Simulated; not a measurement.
# G0W0 on several functionals: Bi2Te3 (Tellurobismuthite)

Aim: G0W0 for Bi2Te3 (Tellurobismuthite) on several starting functionals, at one mesh, band count and screening cutoff.

Method: G0W0 on several functionals, plane waves, PAW.

## 1. Set-up

The structure is trigonal, space group R-3m (No. 166). The conventional cell has a = 4.386 Å, b = 4.386 Å, c = 30.497 Å, α = 90.00°, β = 90.00°, γ = 120.00°. Nearest to Bi lie 6 Te at 3.07 to 3.25 Å. Nearest to Te lie 6 Bi at 3.25 Å. Te has 3 Bi at 3.07 Å nearest. Farther neighbours and most contacts between anions are not listed.

The cell and positions come from the Crystallography Open Database and are kept as given unless a step says otherwise. Spin-orbit coupling is left out unless a step names it. The default PAW set here is soft_2. Its files were made with PBE.

## 2. G0W0 on PBE

G0W0 replaces the xc potential by the self-energy, built once from these orbitals. Only a window of levels is corrected, while the sums run over the empty bands that the input names.

This step: G0W0 on PBE, plane waves, PAW.

Input file input.yaml:

```yaml
crystal:
  lattice:
    - [2.193, 1.2661291403, 10.1656666667]
    - [-2.193, 1.2661291403, 10.1656666667]
    - [0.0, -2.5322582807, 10.1656666667]
  atoms:
    - { symbol: Bi, position: [0.4, 0.4, 0.4] }
    - { symbol: Bi, position: [0.6, 0.6, 0.6] }
    - { symbol: Te, position: [0.0, 0.0, 0.0] }
    - { symbol: Te, position: [0.2095, 0.2095, 0.2095] }
    - { symbol: Te, position: [0.7905, 0.7905, 0.7905] }
kpoints:
  mp_grid: { grid: [4, 4, 4] }
hamiltonian:
  xc: pbe
scf:
  occupations: { method: fixed }
gw:
  n_empty_bands: 928
  ecut_chi: 180.0
  qp_bands: [v2, c2]
  qp_kpoints: band_edges
  screening: { model: contour_deformation }
```

Run with:

```bash
dft run input.yaml --threads 3 --pin off --max-ram 64512MiB --backend cuda --events-out ev --progress --plain --runs-dir out --devices 1 --max-vram 24GiB  # rebuilt from the run's record
```

Numbers of over 12 decimals in the logs are rounded to 6 here.

The log of the run:

```text
GPUs: using 1 of 1 available (devices: 1).
Engine: dft, x86_64-unknown-linux-gnu
Pseudopotentials: kind: paw
Pseudopotential: Bi, paw, valence charge 15, recommended cutoff 420 eV (normal), Bi.paw
Pseudopotential: Te, paw, valence charge 16, recommended cutoff 420 eV (normal), Te.paw
Functional definition: PBE
  parameter kappa = 0.804
  parameter beta = 0.066725
  exchange = pbe_x(kappa = kappa, mu = beta*pi^2/3)
  correlation = pbe_c(beta = beta)
device memory: the entry about to start is reckoned to put 4.8 GiB on a device that reports 73.8 GiB free (of which the cap on the GPU budget leaves the run 24.0 GiB)
GPU FFT provider: cuFFT
GPU libraries: cuBLAS 13.8.2, cuFFT 12.4.0, cuSOLVER 12.3.4
Crystal: 5 atoms, lattice volume = 169.357 Å³
Basis set: ecut = 420 eV, 3345 PW (Γ)
Bands: 47, of which v1, the nominal top of the filled ones, is band 39 counted from 1 (38 counted from 0)
Symmetry: 12 space group operations
Space group: R-3m (ITA 166), of the structure as read, at distance tolerance 5.5e-5 Å
k-points: 13 of 64
Non-local potential: Bi, projectors of the file, l = 0: 2, l = 1: 2, l = 2: 2, l = 3: 2
Non-local potential: Te, projectors of the file, l = 0: 2, l = 1: 2, l = 2: 2, l = 3: 2
PAW form: soft (Blöchl's): semilocal exchange-correlation on the pseudo side does not see the compensation charge
PAW one-centre angular grid: Bi, 590 points (default); XC on 64 Gauss nodes
PAW one-centre angular grid: Te, 590 points (default); XC on 64 Gauss nodes
Initial density: superposition of atomic densities (neutral atoms: chi_scale 0, normalization atom), corrected by the library's trained network
Initial wavefunctions: pseudopotential atomic-orbital guess
GPU buffer pool allocated for 373248 grid points (all kernels)
GPU transforms: local potential and band sums: pruned to the plane-wave sphere, on 72×72×72
Functional: x = pbe(κ = 0.804, μ = 0.219515), c = pbe(β = 0.066725)
SCF iter   1: F=—  HF=-45734.113925 eV  |F-HF|=—  |Δ(HF+E_count)|=         —  Δρ=1.01e-3  dr2=2.67e-3  ethr=1.77e-3  ⟨swp⟩=5.2  Hψ=2030  notcnv=0  defer=71
preconditioner: auto → Resta (q_TF=auto, 2.398 Å⁻¹)  ε∞=4.2  [insulator: Δε(μ)=0.295 eV  Ē_g=8.431 eV  n_scr=42 (ndim 8)  ℏωp=15.1 eV  f_vac=0.015  ε∞_Penn≈4.2]
SCF iter   2: F=—  HF=-45734.110771 eV  |F-HF|=—  |Δ(HF+E_count)|=   3.15e-3  Δρ=5.24e-4  dr2=5.06e-4  ethr=3.43e-6  ⟨swp⟩=2.9  Hψ=1308  notcnv=0  defer=76
SCF iter   3: F=—  HF=-45734.110949 eV  |F-HF|=—  |Δ(HF+E_count)|=   1.78e-4  Δρ=2.10e-4  dr2=7.17e-5  ethr=6.48e-7  ⟨swp⟩=2.0  Hψ=920  notcnv=0  defer=75
SCF iter   4: F=—  HF=-45734.111007 eV  |F-HF|=—  |Δ(HF+E_count)|=   5.82e-5  Δρ=7.22e-5  dr2=1.24e-5  ethr=9.20e-8  ⟨swp⟩=2.0  Hψ=769  notcnv=0  defer=62
SCF iter   5: F=—  HF=-45734.111013 eV  |F-HF|=—  |Δ(HF+E_count)|=   6.42e-6  Δρ=3.33e-5  dr2=8.34e-6  ethr=1.59e-8  ⟨swp⟩=2.0  Hψ=769  notcnv=0  defer=70
SCF iter   6: F=—  HF=-45734.111013 eV  |F-HF|=—  |Δ(HF+E_count)|=   2.07e-7  Δρ=9.86e-6  dr2=1.72e-7  ethr=1.07e-8  ⟨swp⟩=2.0  Hψ=644  notcnv=0  defer=71
SCF iter   7: F=-45734.111013 eV  HF=-45734.111013 eV  |F-HF|=1.02e-10  |Δ(HF+E_count)|=   2.63e-7  Δρ=2.79e-6  dr2=1.35e-8  ethr=1.28e-10  ⟨swp⟩=11.3  Hψ=2739  notcnv=0
SCF 1 converged in 7 iterations: F = -45734.111013 eV  dr2 = 1.35e-8
  greatest PAW one-centre occupation: 0.998 electrons in one spin orbital (limit 2), on the Te atom at site 4 (counted from 0), in its partial waves of l = 2
device memory: the entry about to start is reckoned to put 5.8 GiB (of the 5.9 GiB reckoned in all, the device holds 0.1 GiB already) on a device that reports 70.8 GiB free (of which the cap on the GPU budget leaves the run 24.0 GiB)
NSCF: frozen V_eff on 13 k-points
the band table was solved once the SCF had ended and its energy, with any forces and stress, was formed, with the checks that follow a solve (2522 applications of the Hamiltonian). They found nothing against the state; the energy, forces and stress were not computed again (output.eigenvalues in the input reference)
device memory: the entry about to start is reckoned to put 7.2 GiB on a device that reports 67.3 GiB free (of which the cap on the GPU budget leaves the run 24.0 GiB)
NSCF: frozen V_eff on 13 k-points
G₀W₀ screening: q 1/13
[... further progress lines ...]
device memory: the entry about to start is reckoned to put 1.4 GiB on a device that reports 65.5 GiB free (of which the cap on the GPU budget leaves the run 24.0 GiB)
NSCF: frozen V_eff on 1 k-points
device memory: the entry about to start is reckoned to put 1.4 GiB on a device that reports 65.5 GiB free (of which the cap on the GPU budget leaves the run 24.0 GiB)
NSCF: frozen V_eff on 1 k-points
device memory: the entry about to start is reckoned to put 1.4 GiB on a device that reports 65.5 GiB free (of which the cap on the GPU budget leaves the run 24.0 GiB)
NSCF: frozen V_eff on 1 k-points
SCF converged after 7 iterations
Free energy (F): -45734.111013 eV
Harris-Foulkes:  -45734.111013 eV  (|F-HF|=1.02e-10)
Internal energy: -45734.111013 eV  (E = F + TS)
E sigma→0 (E₀):  -45734.111013 eV
Fermi energy:    9.314846 eV
--- Per-component energies (eV) ---
  E_band       = -991.294221
  E_kinetic    = 1144.303925
  E_local      = -6864.172671  (includes V_loc(G=0)·N_el)
  E_nonlocal   = 191.572954
  E_hartree    = 3425.134528
  E_xc         = -676.467751
  E_vxc        = -601.883998  (∫ρ·V_xc dr)
  E_paw        = -35312.456866  (= ΣΔE_a)
  E_vpaw       = -1711.382687  (= ΣTr[D̂ρ^β])
  E_aug_tail   = -0.001460  (compensation charges beyond the density's cutoff)
  E_ewald      = -7642.023672
  E_smearing   = -0.000000  (= −TS)
  E_closure    = 0.000000  (closes the sum)
  Σ components = -45734.111013   (vs F -45734.111013, Δ=0.00e0)
--- Band table (eV; the first three rows and the last of 13) ---
  k-point 0: bands = [... 35 lower, 7.6072, 8.4498, 8.4498, 9.3148, 9.6120, 9.9675, 9.9675, 11.2870, ... 4 higher]
  k-point 1: bands = [... 35 lower, 7.2935, 8.3348, 8.4376, 8.7001, 10.3347, 10.7445, 10.7789, 11.8306, ... 4 higher]
  k-point 2: bands = [... 35 lower, 6.4065, 6.9024, 8.4003, 8.8063, 9.8946, 10.3731, 12.0634, 12.1010, ... 4 higher]
  k-point 12: bands = [... 35 lower, 7.9025, 8.1598, 8.1598, 8.8749, 10.1603, 10.4495, 10.4495, 10.9607, ... 4 higher]
--- G₀W₀: contour deformation, 8 samples at zero and on the imaginary axis and 1 off it, 64 q-points, 928 empty bands' worth ---
  eigenvalues of the whole cell's RPA ε∞ on this k-mesh (on a slab, of 1 + 4πα/V) = 47.3883, 47.3883, 54.4016; static W/v taken at q = 0 is 0.022304
  bands read: the sum over 967 bands ends inside a degenerate multiplet in 1 slot, whose members it reads at an even weight; the widest, k=12: bands 967 to 968 (counted from 1) at 1/2 each
  gw.qp_kpoints: band_edges: 8 of 13 stored k-points solved, in 1 pass; an edge of the gap read off the rows below is read off those points alone
    valence top: of the k-points left out ik 1 came nearest to being solved in a further pass, in band 39 (counted from 1, as in the quasiparticle table): it holds the edge there only if its correction is more favourable than any solved in that band by at least 0.576 eV; those differ by 0.093 eV
    conduction bottom: of the k-points left out ik 1 came nearest to being solved in a further pass, in band 40 (counted from 1, as in the quasiparticle table): it holds the edge there only if its correction is more favourable than any solved in that band by at least 0.689 eV; those differ by 0.061 eV
    ik  band        ε_KS         Σx   Σc(E_QP)       V_xc       Z   E_QP_lin       E_QP  E_QP is
     0    38      8.4498   -15.3293     0.9656   -13.8783  0.7385     7.9525     7.9644  root
     0    39      9.3148   -14.6093    -0.1622   -14.3399  0.7520     8.8758     8.8833  root
     0    40      9.6120   -10.0424    -3.0122   -12.8399  0.7699     9.3975     9.3973  root
     0    41      9.9675   -10.0316    -3.0734   -12.8830  0.7585     9.7459     9.7454  root
     2    38      8.4003   -15.2981     0.9608   -13.8473  0.7382     7.8996     7.9103  root
     2    39      8.8063   -14.7723     0.2716   -14.0409  0.7490     8.3378     8.3464  root
     2    40      9.8946    -9.8159    -3.1217   -12.7273  0.7683     9.6846     9.6843  root
     2    41     10.3731    -9.9764    -3.1526   -12.9172  0.7566    10.1620    10.1613  root
     5    38      7.5378   -14.3934     1.0862   -12.8380  0.7303     7.0583     7.0687  root
     5    39      8.8376   -15.2386     0.4740   -14.2995  0.7476     8.3636     8.3725  root
     5    40     10.4650   -10.2117    -3.3038   -13.3286  0.7581    10.2785    10.2782  root
     5    41     11.6061   -10.7247    -3.7361   -14.2691  0.7367    11.4158    11.4144  root
     6    38      7.7669   -15.1143     1.4111   -13.2243  0.7152     7.2850     7.2880  root
     6    39      8.3572   -14.8921     0.6745   -13.7322  0.7427     7.8616     7.8719  root
     6    40     10.1708    -9.5247    -3.0922   -12.3918  0.7667     9.9459     9.9457  root
     6    41     10.8363    -9.1620    -3.6185   -12.5481  0.7476    10.6048    10.6039  root
     7    38      8.3240   -15.2630     1.0286   -13.7551  0.7348     7.8331     7.8446  root
     7    39      9.0490   -14.2249    -0.1673   -13.9995  0.7526     8.6490     8.6562  root
     7    40      9.9222   -10.4819    -2.9830   -13.2168  0.7579     9.6748     9.6742  root
     7    41     10.1661   -10.1328    -3.1540   -13.0655  0.7527     9.9458     9.9449  root
     8    38      8.5427   -15.3730     0.9075   -13.9831  0.7403     8.0495     8.0603  root
     8    39      9.0360   -14.8756     0.1675   -14.2588  0.7509     8.5785     8.5867  root
     8    40      9.9891   -10.1436    -3.1803   -13.1225  0.7663     9.7880     9.7877  root
     8    41     10.4046   -10.1709    -3.2043   -13.1687  0.7544    10.1987    10.1981  root
    11    38      8.3857   -15.1129     0.7876   -13.8542  0.7396     7.9043     7.9147  root
    11    39      8.5816   -14.9679     0.4556   -14.0385  0.7473     8.0981     8.1078  root
    11    40     10.4636    -9.7587    -3.2776   -12.8345  0.7600    10.2622    10.2618  root
    11    41     10.4927    -9.8909    -3.2021   -12.8803  0.7602    10.2804    10.2800  root
    12    38      8.1598   -15.2913     1.1918   -13.6238  0.7278     7.6743     7.6842  root
    12    39      8.8749   -14.5522     0.1368   -14.0205  0.7475     8.4717     8.4800  root
    12    40     10.1603   -10.2181    -3.2523   -13.2340  0.7493     9.9247     9.9238  root
    12    41     10.4495   -10.2434    -3.3088   -13.3376  0.7443    10.2354    10.2350  root
```

It took 88 s on 1 × NVIDIA H100 80GB HBM3 (shared by 3 runs) with 3 threads of AMD EPYC 7R13 (Zen 3), shared host; peak memory 3.8 GiB.

This step gave:

* bands summed: 967
* RPA ε∞ on this mesh (eigenvalues): 47.39, 47.39, 54.40
* plane waves in the screening matrix: 941
* q-points in the mesh: 64
* G0W0 gap on the mesh: 0.5140 eV
* k of the valence top: 0, 0, 0
* k of the conduction bottom: 0, 0, 0
* starting gap on the mesh: 0.2971 eV
* Z at the valence top: 0.7520
* Z at the conduction bottom: 0.7699
* least direct G0W0 gap on the computed points: 0.5140 eV

The gap on the mesh goes from 0.30 eV to 0.51 eV, a correction of +0.22 eV. Between the two edge states, bare exchange in place of the xc potential would open the gap by 3.07 eV, and correlation takes back 2.85 eV.

(Continued in part 2 of 2.)

[Paths, hosts, dates, memory and timing lines, banners, echoed tables and standing remarks are left out of the program output.]

[Logs are printed without paths, hosts, clocks, repeated set-up lines and the standing remarks that a program may print on its own settings, such as how far it seeks lower states.]

[Runs of the session that timed out or met a known fault of the program may be left out.]

[Cells called generated may have been cut or substituted from an entry of the Crystallography Open Database or the Materials Project.]

[Hosts, paths, dates, database ids (printed as entryN), source tags and the programs' standing remarks are cut or masked in the printed files.]
